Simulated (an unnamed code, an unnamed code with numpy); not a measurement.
# Calculated records

```
! title: Band extrema and thermoelectric coefficients of AlN
! method: DFT LDA, scalar-relativistic, plane waves, PAW
! program: the unnamed code and the unnamed code with numpy post-processing
! settings of one run: cutoff 420 eV, 9×9×6 k-mesh, Gaussian occupations, smearing width 0.02 eV, PAW set soft 2
! cost: 6 runs, 8 s in all on 8 threads of Arm Neoverse V2, shared host (the runs of this entry)
! notes: The database entry behind the starting cell differs from later determinations by our own check (inner coordinate u about 0.002 short). The program’s warnings: stress SCF threshold loose and structure snapped to symmetry. Semilocal functionals usually give gaps that are too small, and light masses that are too light along with them. The cell is held at the given size, where this functional leaves a pressure of -4.7 GPa; gaps, masses and elastic constants belong to that cell.
! gap: 4.211 eV, direct
! valence-band maximum: Γ
! conduction-band minimum: Γ
! electron masses (mₑ): 0.299, 0.31, 0.31
! hole masses (mₑ): 0.233, 2.44, 2.44
! Seebeck coefficient at 300 K, p-type 1e19 cm⁻³ (x, y, z): 393, 393, 342 µV/K
CELL_PARAMETERS angstrom
3.11300 0.00000 0.00000
-1.55650 2.69594 0.00000
0.00000 0.00000 4.98100
ATOMIC_POSITIONS crystal
Al 0.33333 0.66667 0.99907
Al 0.66667 0.33333 0.49907
N 0.33333 0.66667 0.38093
N 0.66667 0.33333 0.88093
```

[Launcher and loader lines and one remark on files are left out of these logs.]

[Logs are printed without paths, hosts, clocks, repeated set-up lines and the standing remarks that a program may print on its own settings, such as how far it seeks lower states.]

[Hosts, paths, dates, database ids (printed as entryN), source tags and the programs' standing remarks are cut or masked in the printed files.]
